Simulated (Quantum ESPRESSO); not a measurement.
# KNiF3: exchange couplings by hand from total energies

Aim: get Heisenberg couplings of KNiF3 from the energies of collinear orders, with pencil and paper, and test them on an order left out of the fit.

Calculated with Quantum ESPRESSO 7.5; PBE with U = 6 eV on Ni d (ortho-atomic projectors); plane waves with GBRV 1.5 PBE potentials, no spin-orbit coupling.

**Measured values to reproduce.**

“Incipient geometric lattice instability of cubic fluoroperovskites” (2021, arxiv:2110.13026) quotes from earlier work for KNiF3, cubic perovskite (literature value for the cubic antiferromagnet): ordering temperature (Neel temperature) 244.8 K.

The database entry behind the starting cell differs from later determinations by our own check (about 0.35 % short), so it need not match the best structure at ambient conditions.

### Step 1. The structure

It takes space group Pm-3m (No. 221, cubic). Conventional cell: a = 4.000 Å, b = 4.000 Å, c = 4.000 Å, α = 90.00°, β = 90.00°, γ = 90.00°. Nearest to K lie 12 F at 2.83 Å. Nearest to Ni lie 6 F at 2.00 Å. Nearest to F lie 2 Ni at 2.00 Å and 4 K at 2.83 Å. Farther neighbours and most contacts between anions are not listed.

Coordinates:

```cif
data_structure
_symmetry_space_group_name_H-M 'P 1'
_symmetry_Int_Tables_number 1
_cell_length_a 4.0000
_cell_length_b 4.0000
_cell_length_c 4.0000
_cell_angle_alpha 90.000
_cell_angle_beta 90.000
_cell_angle_gamma 90.000
_cell_volume 64.00
loop_
_atom_site_label
_atom_site_type_symbol
_atom_site_fract_x
_atom_site_fract_y
_atom_site_fract_z
_atom_site_occupancy
K1 K 0.00000 0.00000 0.00000 1
Ni2 Ni 0.50000 0.50000 0.50000 1
F3 F 0.50000 0.50000 0.00000 1
F4 F 0.00000 0.50000 0.50000 1
F5 F 0.50000 0.00000 0.50000 1
```

The cell comes from the Crystallography Open Database.

### Step 2. The parallel order

All energies count from this run.

The input, pw.in:

```
&CONTROL
  calculation = 'scf'
  prefix = 'pwscf'
  outdir = './tmp'
  pseudo_dir = './pseudo'
  disk_io = 'nowf'
/
&SYSTEM
  ibrav = 0
  celldm(1) = 8
  nat = 5
  ntyp = 3
  ecutwfc = 40
  ecutrho = 280
  nbnd = 34
  occupations = 'smearing'
  smearing = 'fd'
  degauss = 0.00367493
  nspin = 2
  starting_magnetization(1) = 0
  starting_magnetization(2) = 0.1111
  starting_magnetization(3) = 0
/
&ELECTRONS
  conv_thr = 1d-08
  electron_maxstep = 150
  mixing_beta = 0.3
/
ATOMIC_SPECIES
K      39.0983 k_pbe_v1.4.uspp.F.UPF
Ni     58.6934 ni_pbe_v1.4.uspp.F.UPF
F      18.9984 f_pbe_v1.4.uspp.F.UPF
CELL_PARAMETERS alat
   0.9448630623129    0.0000000000000    0.0000000000000
   0.0000000000000    0.9448630623129    0.0000000000000
   0.0000000000000    0.0000000000000    0.9448630623129
ATOMIC_POSITIONS crystal
K       0.0000000000    0.0000000000    0.0000000000
Ni      0.5000000000    0.5000000000    0.5000000000
F       0.5000000000    0.5000000000    0.0000000000
F       0.0000000000    0.5000000000    0.5000000000
F       0.5000000000    0.0000000000    0.5000000000
K_POINTS automatic
6 6 6 0 0 0
HUBBARD {ortho-atomic}
U Ni-3d 6.0000
```

Started as:

```
OMP_NUM_THREADS=1 mpirun -n 4 pw.x -nk 4 -in pw.in > pw.out
```

The log of the run:

```text
Program PWSCF v.7.5 starts
     [... lines left out ...]
     number of atoms/cell      =            5
     [... lines left out ...]
     number of electrons       =        48.00
     number of Kohn-Sham states=           34
     kinetic-energy cutoff     =      40.0000  Ry
     charge density cutoff     =     280.0000  Ry
     scf convergence threshold =      1.0E-08
     [... lines left out ...]
     48 Sym. Ops., with inversion, found
     [... lines left out ...]
     number of k points=    20  Fermi-Dirac smearing, width (Ry)=  0.0037
     [... lines left out ...]
     iteration # 13     ecut=    40.00 Ry     beta= 0.30
     [... lines left out ...]
     Magnetic moment per site  (integrated on atomic sphere of radius R)
     atom   1 (R=0.276)  charge=  7.6254  magn= -0.0005
     atom   2 (R=0.195)  charge= 15.3780  magn=  1.7760
     atom   3 (R=0.195)  charge=  6.5342  magn=  0.0498
     atom   4 (R=0.195)  charge=  6.5342  magn=  0.0498
     atom   5 (R=0.195)  charge=  6.5342  magn=  0.0498
     [... lines left out ...]
     Tr[ns(  2)] (up, down, total) =   4.98893  3.16356  8.15249
     [... lines left out ...]
     the Fermi energy is     7.1803 ev
!    total energy              =    -546.37651918 Ry
     estimated scf accuracy    <          6.4E-10 Ry
     smearing contrib. (-TS)   =       0.00000000 Ry
     [... lines left out ...]
     total magnetization       =     2.00 Bohr mag/cell
     absolute magnetization    =     2.02 Bohr mag/cell
     convergence has been achieved in  13 iterations
   JOB DONE.
```

It took 13 s on 4 MPI ranks of AMD EPYC 9R14 (Zen 4), shared host; peak memory 0.46 GiB; 48 s of CPU time.

Spin moment in the atom's sphere by atom:

```csv
atom,spin moment in the atom's sphere (μB)
K1,0.00
Ni2,1.78
F3,0.05
F4,0.05
F5,0.05
```

Read from the output:

| Quantity | Value |
| --- | --- |
| smearing term TS | 0 eV |
| magnetization | 2 μB |
| absolute magnetization | 2.025 μB |
| final state | ferromagnetic |

### Step 3. The orders used for the fit

The other orders were run with the same settings, on meshes that hold the same points. Free energies are divided by the number of Ni atoms; q is in fractions of the reciprocal vectors of the first run's cell.

```csv
order,atoms,mesh,free energy (eV),eV per Ni,largest moment (μB)
F +,5,6×6×6,-7433.8312,-7433.8312,1.78
"AF q=(0,1/2,1/2) +-",10,6×3×6,-14867.7552,-7433.8776,1.75
"AF q=(1/2,1/2,1/2) +-",10,3×6×6,-14867.7970,-7433.8985,1.74
```

### Step 4. Counting neighbours

With E = −Σ J e_i·e_j over ordered pairs of unit vectors, turning a neighbour from parallel to opposed costs 2J a Ni atom. So an order lies 2 Σ n J over the parallel one, n being the opposed neighbours in each shell.

```csv
shell,distance (Å),neighbours,"opposed in AF q=(0,1/2,1/2) +-","opposed in AF q=(1/2,1/2,1/2) +-","opposed in AF q=(0,0,1/2) +-"
J1,4.00,6,4,6,2
J2,5.66,12,8,0,8
J3,6.93,8,0,8,8
```

Only J1 and J2 are kept.

### Step 5. Solving

```
2 × 4 × J1 + 2 × 8 × J2 = -46.4 meV    (AF q=(0,1/2,1/2) +-)
2 × 6 × J1 = -67.2 meV    (AF q=(1/2,1/2,1/2) +-)
J1 = -5.60 meV
J2 = -0.10 meV
```

### Step 6. The test

The couplings now give the orders that were left out:

```
2 × 2 × (-5.60) + 2 × 8 × (-0.10) = -24.0 meV    (AF q=(0,0,1/2) +-)
```

The runs themselves:

```csv
order,atoms,mesh,free energy (eV),eV per Ni,largest moment (μB),over the parallel order (meV),foretold (meV)
"AF q=(0,0,1/2) +-",10,6×6×3,-14867.7104,-7433.8552,1.76,-23.9,-24.0
```

### Step 7. Mean-field temperature

```
gain of AF q=(1/2,1/2,1/2) +- over disorder = (6 − 2 × 6) × (-5.60) + (12 − 2 × 0) × (-0.10) = 32.4 meV
T = 2 × 32.4 / (3 × 0.08617) = 251 K
```

### Step 8. Outcome

```json
{
 "J1 (Ni–Ni at 4.00 Å)": "-5.6 meV",
 "J2 (Ni–Ni at 5.66 Å)": "-0.1 meV",
 "largest miss on the orders left out": "0.10 meV",
 "mean-field ordering temperature": "251 K"
}
```

What this shows: The model misses the order left out by 0.10 meV, 0.15 % of the largest energy difference, so it holds on this test. The largest moment changes by 1.9 % between the orders. Shells that were dropped are folded into the couplings or show in the miss. Mean field overstates the temperature of the model, and classical spins understate it for small quantum spins, by up to the factor (S+1)/S.

Calculation against experiment:

```
                quantity  measured    mean field
ordering temperature (K)     244.8  251 (+2.4 %)
```

Measured values from arxiv:2110.13026 (2021).

Verdict: The ordering temperature is off by +2.4 %: good agreement. Mean-field temperatures run high for given couplings and spin length. No cell relaxation is part of this session.

[Logs and program files are shortened in this print: banners, set-up blocks, solver, clock and traceback lines can be left out without a mark of their own.]

[Logs are printed without paths, hosts, clocks, repeated set-up lines and the standing remarks that a program may print on its own settings, such as how far it seeks lower states.]

[Hosts, paths, dates, database ids (printed as entryN), source tags and the programs' standing remarks are cut or masked in the printed files.]

[Where a cell is said to come from a database of computed structures, the database is the Materials Project.]
